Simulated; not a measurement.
**What do other settings change for liquid aqueous KCl at 298 K (187 atoms)?**

Density of this cell: 1.17 g/cm³. The cell holds 187 atoms: 59 O, 118 H, 5 K and 5 Cl. Its edges and angles: a = 12.675 Å, b = 12.675 Å, c = 12.675 Å, α = 90.0°, β = 90.0°, γ = 90.0°. 59 H2O, 5 K+, 5 Cl- placed at random, at 1.17 g/cm³; overlaps pushed apart, then 10 ps at 398 K with Joung-Cheatham ions (J. Phys. Chem. B 112, 9020 (2008)); SPC/E water (Berendsen, Grigera and Straatsma, J. Phys. Chem. 91, 6269 (1987)). Snapshot after 20 ps at 298 K and fixed volume. The starting density is a measured one.

Geometry: as built.

Reference run: Kohn-Sham DFT, PBE, PAW (set soft_2), plane waves, cutoff 420 eV, Γ point, fixed occupations.

* r.m.s. force component: 0.5195 eV/Å
* pressure: -1.324 GPa
* gap (highest filled to lowest empty level): 3.94 eV
* SCF cycles: 9
* time: 21 s on 8 threads of Intel Xeon Platinum 8259CL at 2.50GHz (Skylake/Cascade Lake), shared host

Variants, in no order:
A. dispersion D4
B. functional r2SCAN (500 eV)
C. own harder PAW set (930 eV)
D. k-mesh 2×2×2

Q: Order the variants from the smallest to the largest r.m.s. change of the forces.

D, A, C, B.

```csv
variant,"Δ force, r.m.s. (meV/Å)",share of r.m.s. force (%)
D. k-mesh 2×2×2,0.396,0.0762
A. dispersion D4,4.69,0.903
C. own harder PAW set (930 eV),12.0,2.32
B. functional r2SCAN (500 eV),261,50.2
```

[Logs are printed without paths, hosts, clocks, repeated set-up lines and the standing remarks that a program may print on its own settings, such as how far it seeks lower states.]

[Hosts, paths, dates, database ids (printed as entryN), source tags and the programs' standing remarks are cut or masked in the printed files.]
